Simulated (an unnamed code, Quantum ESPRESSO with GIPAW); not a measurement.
# Shieldings and field gradients in NaBH4

The task is to compute NMR shifts of NaBH4 site by site and to simulate its spectra.

Method: DFT, PBEsol, plane-wave PAW (pslibrary 1.0.0 recipes), scalar-relativistic, GIPAW; a patched development version of the program, in Quantum ESPRESSO with GIPAW 8.0dev (patched build).

Most raw output is cut from this account.

## 1. The structure

The structure is tetragonal, space group P-42_1c (No. 114). Conventional cell: a = 4.276 Å, b = 4.276 Å, c = 5.799 Å, α = 90.00°, β = 90.00°, γ = 90.00°. Nearest to Na lie 12 H at 2.42 to 2.54 Å and 6 B at 2.90 to 3.02 Å. Nearest to B lie 4 H at 1.23 Å and 6 Na at 2.90 to 3.02 Å. Nearest to H lie 1 B at 1.23 Å and 4 H at 2.00 to 2.26 Å and 3 Na at 2.42 to 2.54 Å. Farther neighbours are not listed.

Coordinates:

```cif
data_structure
_symmetry_space_group_name_H-M 'P-42_1c'
_symmetry_Int_Tables_number 114
_cell_length_a 4.2763
_cell_length_b 4.2763
_cell_length_c 5.7988
_cell_angle_alpha 90.000
_cell_angle_beta 90.000
_cell_angle_gamma 90.000
_cell_volume 106.04
loop_
_atom_site_label
_atom_site_type_symbol
_atom_site_symmetry_multiplicity
_atom_site_Wyckoff_symbol
_atom_site_fract_x
_atom_site_fract_y
_atom_site_fract_z
_atom_site_occupancy
Na1 Na 2 a 0.00000 0.00000 0.00000 1
B1 B 2 b 0.00000 0.00000 0.50000 1
H1 H 8 e 0.50510 0.73569 0.12145 1
```

The cell is a computed entry of the Materials Project; it need not be the form that is stable at ambient conditions.

This structure had its atoms relaxed beforehand (DFT, PBEsol, plane-wave PAW, default files (PAW set soft_2), scalar-relativistic, the unnamed code), starting from the database entry, since shieldings follow bond lengths closely.

## 2. The SCF step

The shielding is a linear response of the occupied states, which this run provides. It is converged far beyond what an energy needs, since the response uses the wavefunctions themselves. No empty states are asked for: the response is solved without them. The mesh has a spacing of 0.37 Å⁻¹ at most. The PAW files were made with ld1.x from the pslibrary 1.0.0 recipes, with GIPAW reconstruction switched on.

Contents of run_scf.py:

```python
from ase import Atoms
from ase.calculators.espresso import Espresso, EspressoProfile

atoms = Atoms(
    ['Na', 'Na', 'B', 'B', 'H', 'H', 'H', 'H', 'H', 'H', 'H', 'H'],
    cell=[
        [4.27632389, 0.00000000, 0.00000000],
        [0.00000000, 4.27632389, 0.00000000],
        [0.00000000, 0.00000000, 5.79882743],
    ],
    scaled_positions=[
        [-0.00000000, -0.00000000, 0.00000000],
        [0.50000000, 0.50000000, 0.50000000],
        [-0.00000000, -0.00000000, 0.50000000],
        [0.50000000, 0.50000000, 0.00000000],
        [0.50509517, 0.73568820, 0.12144990],
        [0.73568820, 0.49490483, 0.87855010],
        [0.76431180, 0.99490483, 0.62144990],
        [0.26431180, 0.50509517, 0.87855010],
        [0.49490483, 0.26431180, 0.12144990],
        [0.23568820, 0.00509517, 0.62144990],
        [0.00509517, 0.76431180, 0.37855010],
        [0.99490483, 0.23568820, 0.37855010],
    ],
    pbc=True,
)
atoms.calc = Espresso(
    profile=EspressoProfile(command='mpirun -np 4 pw.x -nk 4', pseudo_dir='./'),
    pseudopotentials={
        'Na': 'Na.pbesol-spn-kjpaw_psl.1.0.0-gipaw.UPF',
        'B': 'B.pbesol-n-kjpaw_psl.1.0.0-gipaw.UPF',
        'H': 'H.pbesol-kjpaw_psl.1.0.0-gipaw.UPF',
    },
    input_data={
        'control': {'calculation': 'scf', 'prefix': 'x', 'outdir': './tmp/'},
        'system': {'ecutwfc': 75, 'ecutrho': 450, 'nbnd': 16},
        'electrons': {'conv_thr': 1.0e-10, 'mixing_beta': 0.7, 'electron_maxstep': 100},
    },
    kpts=(4, 4, 3),
    koffset=(1, 1, 1),
)
print('energy', atoms.get_potential_energy(), 'eV')
```

ASE writes espresso.pwi from it and starts pw.x, whose log goes to espresso.pwo.

Contents of espresso.pwi:

```
&CONTROL
   calculation      = 'scf'
   outdir           = './tmp/'
   prefix           = 'x'
   pseudo_dir       = './'
/
&SYSTEM
   nbnd             = 16
   ecutwfc          = 75
   ecutrho          = 450
   ntyp             = 3
   nat              = 12
   ibrav            = 0
/
&ELECTRONS
   electron_maxstep = 100
   conv_thr         = 1e-10
   mixing_beta      = 0.7
/
&IONS
/
&CELL
/
&FCP
/
&RISM
/
ATOMIC_SPECIES
Na 22.98976928 Na.pbesol-spn-kjpaw_psl.1.0.0-gipaw.UPF
B 10.81 B.pbesol-n-kjpaw_psl.1.0.0-gipaw.UPF
H 1.008 H.pbesol-kjpaw_psl.1.0.0-gipaw.UPF

K_POINTS automatic
4 4 3  1 1 1

CELL_PARAMETERS angstrom
4.27632389000000 0.00000000000000 0.00000000000000
0.00000000000000 4.27632389000000 0.00000000000000
0.00000000000000 0.00000000000000 5.79882743000000

ATOMIC_POSITIONS angstrom
Na 0.0000000000 0.0000000000 0.0000000000  
Na 2.1381619450 2.1381619450 2.8994137150  
B 0.0000000000 0.0000000000 2.8994137150  
B 2.1381619450 2.1381619450 0.0000000000  
H 2.1599505422 3.1460410253 0.7042670115  
H 3.1460410253 2.1163733478 5.0945604185  
H 3.2684448097 4.2545352928 3.6036807265  
H 1.1302828647 2.1599505422 5.0945604185  
H 2.1163733478 1.1302828647 0.7042670115  
H 1.0078790803 0.0217885972 3.6036807265  
H 0.0217885972 3.2684448097 2.1951467035  
H 4.2545352928 1.0078790803 2.1951467035
```

Started as:

```sh
> python run_scf.py
```

It converged in 18 cycles to an estimated accuracy of 1e-11 Ry, on 6 irreducible k-points.

## 3. Shieldings

A uniform field breaks periodicity, so gipaw.x applies it as a wave of small q and takes the limit. It solves for the first-order states, builds the induced current and gets the field at each nucleus by Biot–Savart; the PAW spheres add what the smooth waves miss near the nuclei. pawproj makes the reconstruction use the PAW data sets' own projectors.

Contents of nmr.in:

```
&inputgipaw
  job = 'nmr'
  prefix = 'x'
  tmp_dir = './tmp/'
  restart_mode = 'from_scratch'
  verbosity = 'low'
  q_gipaw = 0.01
  spline_ps = .true.
  conv_threshold = 1.0d-14
  use_nmr_macroscopic_shape = .false.
  pawproj(1) = .true.
  pawproj(2) = .true.
  pawproj(3) = .true.
/
```

Started as:

```sh
> mpirun -np 4 gipaw.x -in nmr.in > nmr.out
```

The f-sum rule is met to 0.020 of 27.3 (0.07 %). Converged shieldings require that this miss be small, but a small miss does not prove them.

From the symmetric part of each tensor, with principal values σ11 ≤ σ22 ≤ σ33: σ_iso is their mean, the span is σ33 − σ11 and the skew 3(σ_iso − σ22)/span. (gipaw.x prints an anisotropy in another convention.)

```tsv
site	atom no.	atoms in cell	σ_iso (ppm)	span (ppm)	skew
Na	1	2	555.0	14.2	1.00
B	3	2	135.8	0.4	-1.00
H	5	8	23.78	2.04	0.87
```

The macroscopic shape term is switched off. For a spherical sample the valence susceptibility of this run would add about 6 ppm to every site, a rough estimate, since the susceptibility converges slowly and lacks part of the PAW terms. Differences within the crystal don't depend on it, but shieldings of different compounds can't be compared to better than a few ppm without it.

An axis of order three or more runs through Na and B, so two principal values coincide and the skew is ±1. In this run the largest span is that of Na (site symmetry -4), with principal values 550.3, 550.3 and 564.5 ppm.

How the isotropic values are made up (ppm). The core part is that of the free atom's core; bare is the current of the smooth valence states; the last two are what the PAW spheres add to the diamagnetic and the paramagnetic current:

```tsv
site	core	bare	reconstruction, dia	reconstruction, para
Na	376.7	127.8	108.2	-57.6
B	164.8	-8.0	3.3	-24.3
H	0.0	22.7	1.0	0.0
```

## 4. Field gradients

11B, 2H and 23Na have a quadrupole moment, which couples to the field gradient and broadens the lines. The gradient is a property of the ground-state density and needs no response; it is taken from a second code that counts the whole PAW charge. C_Q = eQV_zz/h, with Q = 0.04059 barn for 11B, 0.00285783 barn for 2H, 0.104 barn for 23Na.

This step: DFT, PBEsol, plane-wave PAW, default files (PAW set soft_2), scalar-relativistic, field gradients (unnamed code), on the same atoms.

Contents of input.yaml:

```yaml
crystal:
  lattice:
    - [4.27632389, 0.0, 0.0]
    - [0.0, 4.27632389, 0.0]
    - [0.0, 0.0, 5.79882743]
  atoms:
    - { symbol: Na, position: [0.0, 0.0, 0.0] }
    - { symbol: Na, position: [0.5, 0.5, 0.5] }
    - { symbol: B, position: [0.0, 0.0, 0.5] }
    - { symbol: B, position: [0.5, 0.5, 0.0] }
    - { symbol: H, position: [0.5050951728, 0.7356881956, 0.1214498952] }
    - { symbol: H, position: [0.7356881956, 0.4949048272, 0.8785501048] }
    - { symbol: H, position: [0.7643118044, 0.9949048272, 0.6214498952] }
    - { symbol: H, position: [0.2643118044, 0.5050951728, 0.8785501048] }
    - { symbol: H, position: [0.4949048272, 0.2643118044, 0.1214498952] }
    - { symbol: H, position: [0.2356881956, 0.0050951728, 0.6214498952] }
    - { symbol: H, position: [0.0050951728, 0.7643118044, 0.3785501048] }
    - { symbol: H, position: [0.9949048272, 0.2356881956, 0.3785501048] }
kpoints:
  mp_grid: { grid: [4, 4, 3] }
scf:
  occupations: { method: fixed }
hamiltonian:
  xc: pbesol
output:
  forces: false
  stress: false
  efg: { quadrupole_moments_barn: { Na: 0.104, B: 0.04059, H: 0.00285783 } }
```

Started as:

```sh
> dft run input.yaml --threads 4 --pin off --max-ram 8192MiB --backend cpu --events-out ev --progress --plain --runs-dir out
```

Elapsed: 0.72 s, on 4 threads; peak memory 0.4 GiB; 2 s of CPU time.

gipaw.x (job efg) gives them too; on PAW files it lacks the augmentation charge of neighbouring atoms. V_zz in 10²¹ V/m²:

```tsv
site	unnamed code	gipaw.x	η_Q, first	η_Q, second
Na	-0.329	-0.354	0.00	0.00
B	0.024	0.083	0.00	0.00
H	1.723	1.333	0.02	0.10
```

Among gradients over 0.05 the ratio is farthest from one on B, by 252 %; the first column is used below.

Among nuclei of half-integer spin the second-order effect is largest for 23Na on Na (spin 3/2, C_Q -0.83 MHz): at 9.4 T it moves the centre of gravity of the MAS line by -1.5 ppm from δ_iso, and by a quarter of that at twice the field, by δ_Q = −(3/40)(C_Q/ν0)²(1 + η²/3)[I(I+1) − 3/4]/[I²(2I−1)²] × 10⁶ ppm with ν0 = 105.9 MHz.

## 5. NMR parameters by site

A shielding is counted from the bare nucleus and a shift from a reference compound, with the opposite sign. A fitted line does better than one reference, as its slope takes up part of the functional's error. For ¹H and ⁷Li, with little paramagnetic shielding, slope and scatter come mostly from geometry, vibration and the shape term.

Reference lines, from the same functional and files: 11B: δ = (95.3 − σ) / 1.024, zero at BF3.Et2O, fitted to 5 measured values, from BN, Ca(BH4)2, CaSi2B2O8 and LiBH4, with a scatter of 1.9 ppm r.m.s., with σ taken with the shape term of a sphere (6.2 ppm here); 1H: δ = (29.71 − σ) / 1.204, zero at TMS, fitted to 11 measured values, from Ca(BH4)2, Ca(OH)2, CsH2PO4, LiBH4, LiH, MgH2, NaH, NaOH and NH4H2PO4, with a scatter of 0.61 ppm r.m.s., with σ taken with the shape term of a sphere (6.2 ppm here). Kinds of site that fitted badly were split off after the misses were seen, so the scatter is that of the points kept.

Covalently bonded atoms count as neighbours within 1.18 times the sum of their radii. Otherwise a cation's neighbours lie within 1.2 times its shortest bond (1.3 for large cations, each anion's radius taken off where they differ), and an anion's are the cations that count it.

```tsv
site	atom no.	atoms in cell	surroundings	bonds (Å)	δ_iso (ppm)	C_Q (MHz)	η_Q
Na	1	2	NaH12	2.42 to 2.54	-	-0.83	0.00
B	3	2	BH4	1.230	-45.6	0.02	0.00
H	5	8	bound to B	1.230	-0.22	0.119	0.02
```

Simulated spectrum, 11B fast MAS, 11.7 T (159.9 MHz), central transition to second order, lines broadened by 0.5 ppm; rigid lattice, with dipolar and J couplings and satellite transitions left out: a single narrow line at -45.6 ppm.

Simulated spectrum, 1H MAS at 60 kHz, 9.4 T (400.2 MHz), lines broadened by 0.5 ppm; rigid lattice, with dipolar and J couplings left out: a single narrow line at -0.22 ppm.

## 6. What came out

```yaml
11b_shift: -45.6 ppm
11b_size_of_c_q: 0.02 MHz
1h_shift: -0.22 ppm
2h_size_of_c_q: 0.119 MHz
23na_shielding_without_shape_term: 555.0 ppm
23na_size_of_c_q: 0.83 MHz
```

What this shows: 11B has one site (BH4), with isotropic shift -45.6 ppm and C_Q 0.02 MHz. 1H has one site (bound to B), with isotropic shift -0.22 ppm. No sound run at another cutoff or mesh is at hand, so convergence rests on the f-sum rule and on experience with these files. Hydrogen's values are less sure: spans of ¹H carry errors of some ppm on PAW files, the bulk susceptibility matters on its narrow scale, and it is treated as a fixed classical nucleus at 0 K. Groups such as BH4 often reorient fast at room temperature, which averages anisotropies and couplings that this rigid-lattice calculation keeps whole. This build of gipaw.x prints that it is not audited and that its numbers are no references by themselves. It also reports spline_ps as false although the input sets it; why was not traced.

[Logs are printed without paths, hosts, clocks, repeated set-up lines and the standing remarks that a program may print on its own settings, such as how far it seeks lower states.]

[Hosts, paths, dates, database ids (printed as entryN), source tags and the programs' standing remarks are cut or masked in the printed files.]

[Where no reference line passes its bar on scatter, no shift is given, so a measured shift of this compound may stand uncompared.]
